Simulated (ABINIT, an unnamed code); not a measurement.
# A GW chain in ABINIT: RbCdF3 (Pm-3m), part 3 of 3

How does a plane-wave GW calculation on RbCdF3 (Pm-3m) run from the first input to the gap?

ABINIT 10.8.3; LDA and many-body steps on it, plane waves. Known limits of the many-body steps: not at the basis limit; d shell near the gap, gap tends to lie low; no spin-orbit coupling; coarse k mesh.

So far. Step 4 (Empty states on the mesh, 2×2×2 mesh, 73 bands): On this mesh the gap is 2.920 eV. Step 5 (Screening, 2×2×2 mesh, 67 bands, screening to 98 eV): Local fields lower ε∞ by 6 %. On a Γ-centred mesh this coarse the value itself is usually too large, while a short band sum pulls it down.

## Step 6: Self-energy, 2×2×2 mesh, 67 bands, screening to 98 eV

The self-energy is evaluated for the states that the input lists, and the levels follow from it, in one-shot runs by the linearised quasiparticle equation.

This step: G0W0 on LDA, plane waves, norm-conserving pseudopotentials.

Contents of run.abi:

```
acell 3*1.0 Angstrom
rprim 
  4.424980730000 0.000000000000 0.000000000000
  0.000000000000 4.424980730000 0.000000000000
  0.000000000000 0.000000000000 4.424980730000
ntypat 3
znucl 37 48 9
natom 5
typat 1 2 3 3 3
xred 
  0.000000000000 0.000000000000 0.000000000000
  0.500000000000 0.500000000000 0.500000000000
  0.000000000000 0.500000000000 0.500000000000
  0.500000000000 0.000000000000 0.500000000000
  0.500000000000 0.500000000000 0.000000000000
pp_dirpath "pseudos"
pseudos "Rb.upf, Cd.upf, F.upf"
ecut 47
ngkpt 2 2 2
nshiftk 1
shiftk 0 0 0
kptopt 1
chksymbreak 0
istwfk *1
occopt 1
irdwfk 1
optdriver 4
nband 67
gwcalctyp 0
ecutsigx 47
symsigma 1
nkptgw 2
kptgw 
  0.5000000000 0.5000000000 0.5000000000
  0.0000000000 0.0000000000 0.0000000000
bdgw 
  24 28
  23 28
ecuteps 3.6
irdscr 1
ppmodel 1
indata_prefix "in"
outdata_prefix "out"
tmpdata_prefix "tmp"
```

The run is started by

```sh
> OMP_NUM_THREADS=1 mpirun -n 4 abinit run.abi > log
```

Numbers of over 12 decimals in the logs are rounded to 6 here.

The log of the run:

```text
.Version 10.8.3 of ABINIT. v10.8.2 released Aug 2026.

 Symmetries : space group Pm -3 m (#221); Bravais cP (primitive cubic)
[... echo of the input left out ...]
== DATASET  1 ==================================================================
-   mpi_nproc: 4, omp_nthreads: 1 (-1 if OMP is not activated)

--- !DatasetInfo
iteration_state: {dtset: 1, }
dimensions: {natom: 5, nkpt: 4, mband: 67, nsppol: 1, nspinor: 1, nspden: 1, mpw: 9045, }
cutoff_energies: {ecut:  47.0, pawecutdg:  -1.0, }
electrons: {nelect:   5.00000000E+01, charge:   0.00000000E+00, occopt:   1.00000000E+00, tsmear:   1.00000000E-02, }

 SIGMA: Calculation of the GW corrections

 Based on a program developped by R.W. Godby, V. Olevano, G. Onida, and L. Reining.
 Incorporated in ABINIT by V. Olevano, G.-M. Rignanese, and M. Torrent.
.Using double precision arithmetic ; gwpc =  8

[... cell and pseudopotentials left out ...]
--------------------------------------------------------------------------------

 ==== K-mesh for the wavefunctions ====
 Number of points in the irreducible wedge :     4
[... list of points left out ...]
 Together with 48 symmetry operations and time-reversal symmetry
 yields     8 points in the full Brillouin Zone.

 ==== Q-mesh for screening function ====
 Number of points in the irreducible wedge :     4
[... list of points left out ...]
 Together with 48 symmetry operations and time-reversal symmetry
 yields     8 points in the full Brillouin Zone.

 vcoul_init : cutoff-mode = AUXILIARY_FUNCTION
 q-points for optical limit:   1
     1)      0.000010    0.000020    0.000030
 setmesh: FFT mesh size selected  =    54x   54x   54
          total number of points  =       157464

 Number of electrons calculated from density =   50.0000; Expected =   50.0000
 average of density, n =  0.085514
 r_s =    1.4081
 omega_plasma =   28.2082 [eV]

 === KS Band Gaps ===
  >>>> For spin  1
   Minimum direct gap =   4.4598 [eV], located at k-point      :   0.0000  0.0000  0.0000
   Fundamental gap    =   2.9194 [eV], Top of valence bands at :   0.5000  0.5000  0.5000
                                       Bottom of conduction at :   0.0000  0.0000  0.0000
 SIGMA fundamental parameters:
 PLASMON POLE MODEL  1
 number of plane-waves for SigmaX                 9045
 number of plane-waves for SigmaC and W            179
 number of plane-waves for wavefunctions          9045
 number of bands                                    67
 number of independent spin polarizations            1
 number of spinorial components                      1
 number of k-points in IBZ                           4
 number of q-points in IBZ                           4
 number of symmetry operations                      48
 number of k-points in BZ                            8
 number of q-points in BZ                            8
 number of frequencies for dSigma/dE                 9
 frequency step for dSigma/dE [eV]                0.25
 number of omega for Sigma on real axis              0
 max omega for Sigma on real axis  [eV]           0.00
 zcut for avoiding poles [eV]                     0.10

 EPSILON^-1 parameters (SCR file):
 dimension of the eps^-1 matrix on file            179
 dimension of the eps^-1 matrix used               179
 number of plane-waves for wavefunctions          9045
 number of bands                                    67
 number of q-points in IBZ                           4
 number of frequencies                               2
 number of real frequencies                          1
 number of imag frequencies                          1

 matrix elements of self-energy operator (all in [eV])

 Perturbative Calculation

--- !SelfEnergy_ee
iteration_state: {dtset: 1, }
kpoint     : [   0.500,    0.500,    0.500, ]
spin       : 1
KS_gap     :    7.414
QP_gap     :   11.054
Delta_QP_KS:    3.640
data: !SigmaeeData |
     Band     E0 <VxcDFT>   SigX SigC(E0)      Z dSigC/dE  Sig(E)    E-E0       E
       24   0.632 -25.499 -32.031   4.884   0.810  -0.234 -26.834  -1.335  -0.704
       25   0.632 -25.499 -32.031   4.884   0.810  -0.234 -26.834  -1.335  -0.704
       26   8.046 -10.260  -4.894  -2.753   0.882  -0.134  -7.955   2.304  10.350
       27   8.046 -10.260  -4.894  -2.753   0.882  -0.134  -7.955   2.304  10.350
       28   8.046 -10.260  -4.894  -2.753   0.882  -0.134  -7.955   2.304  10.350

--- !SelfEnergy_ee
iteration_state: {dtset: 1, }
kpoint     : [   0.000,    0.000,    0.000, ]
spin       : 1
KS_gap     :    4.460
QP_gap     :    8.266
Delta_QP_KS:    3.806
data: !SigmaeeData |
     Band     E0 <VxcDFT>   SigX SigC(E0)      Z dSigC/dE  Sig(E)    E-E0       E
       23  -0.909 -21.808 -29.277   5.524   0.790  -0.267 -23.344  -1.535  -2.444
       24  -0.909 -21.808 -29.277   5.524   0.790  -0.267 -23.344  -1.535  -2.444
       25  -0.909 -21.808 -29.277   5.524   0.790  -0.267 -23.344  -1.535  -2.444
       26   3.551 -12.449  -7.178  -2.677   0.875  -0.142 -10.178   2.271   5.822
       27   8.599  -8.476  -3.443  -2.611   0.891  -0.122  -6.318   2.158  10.757
       28   8.599  -8.476  -3.443  -2.611   0.891  -0.122  -6.318   2.158  10.757

== END DATASET(S) ==============================================================
================================================================================

 -outvars: echo values of variables after computation  --------
           etotal      0.0000000000E+00
            nband          67
             nkpt           4
          spgroup         221
 [... the other variables as echoed above ...]

 Calculation completed.
```

This step gave:

```
G0W0 gap on the points computed              : 6.526 eV
starting gap on the mesh                     : 2.920 eV
k of the valence top                         : 0.5, 0.5, 0.5
k of the conduction bottom                   : 0, 0, 0
Z at the valence top                         : 0.81
Z at the conduction bottom                   : 0.875
least direct G0W0 gap on the computed points : 8.266 eV
```

The gap on the mesh goes from 2.92 eV to 6.53 eV, a correction of +3.61 eV.

Limits: finite bands, cutoff and mesh; d shell near the gap, gap tends to lie low; no spin-orbit coupling; coarse k mesh. v1 is the top filled band, c1 the lowest empty one. Levels before and after the correction, in eV, zero at the valence-band top of each column:

```csv
,conduction bottom,valence top
Kohn-Sham,2.92,0.00
G0W0,6.53,0.00
```

|  | level | energy (eV) |
| --- | --- | --- |
| Kohn-Sham | (0.5 0.5 0.5) v2-v1 | 0.000 |
| Kohn-Sham | (0.5 0.5 0.5) c1-c3 | 7.414 |
| Kohn-Sham | Γ v3-v1 | -1.540 |
| Kohn-Sham | Γ c1 | 2.920 |
| Kohn-Sham | Γ c2-c3 | 7.967 |
| G0W0 | (0.5 0.5 0.5) v2-v1 | 0.000 |
| G0W0 | (0.5 0.5 0.5) c1-c3 | 11.054 |
| G0W0 | Γ v3-v1 | -1.740 |
| G0W0 | Γ c1 | 6.526 |
| G0W0 | Γ c2-c3 | 11.461 |

## Step 8: Summary of results

| Quantity | Value |
| --- | --- |
| LDA gap | 2.92 eV, indirect |
| G0W0 gap on the mesh | 6.53 eV |
| GW settings | 2×2×2 mesh, 67 bands, screening to 98 eV, Godby-Needs plasmon pole |
| known limits | not at the basis limit; d shell near the gap, gap tends to lie low; no spin-orbit coupling; coarse k mesh |

What this shows: G0W0 moves the gap on the mesh from 2.92 eV to 6.53 eV (+3.61 eV), with Z of 0.81 and 0.88 at the edges. Local fields lower the RPA ε∞ on this mesh from 2.55 to 2.40; a Γ-centred mesh this coarse tends to raise both, most where the direct gap is narrow, while a short band sum lowers them. Only 2 of the mesh's irreducible points were corrected, so a valley elsewhere could overtake. The dearest step here is «bands along the symmetry lines». Bands and cutoff are finite, so the gap is not at the basis limit. The miss can reach some tenths of an eV and take either sign; the mesh is an error of its own. In the G0W0 run levels were corrected at 2 k points alone, so a gap called «on the mesh» is the least over those, and an edge elsewhere would be missed. The 2×2×2 mesh is coarse for this cell, which bears on the long-range parts of exchange and screening. This is the ideal cubic cell; many perovskites, halides above all, are cubic only on average, and local tilts or off-centring can widen the gap. A d shell, filled or nearly so, lies near the gap. One-shot GW converges very slowly in bands there, not always from below, and on a semilocal start the gap tends to come out low; starts rich in exact exchange can overshoot instead. The many-body steps are scalar-relativistic: spin-orbit coupling is not in them.

[Paths, hosts, dates, memory and timing lines, banners, echoed tables and standing remarks are left out of the program output.]

[Logs are printed without paths, hosts, clocks, repeated set-up lines and the standing remarks that a program may print on its own settings, such as how far it seeks lower states.]

[Runs of the session that timed out or met a known fault of the program may be left out.]

[Hosts, paths, dates, database ids (printed as entryN), source tags and the programs' standing remarks are cut or masked in the printed files.]

[G0W0 gaps are taken among the corrected bands and points alone; a level outside them can change the order at an edge.]

[Where the unnamed code stands beside ABINIT at settings called matched, ABINIT's density can come from a denser mesh and the files from another edition; pairs whose starting gaps differed by over 0.03 eV were left out, so agreement reads better than it is.]
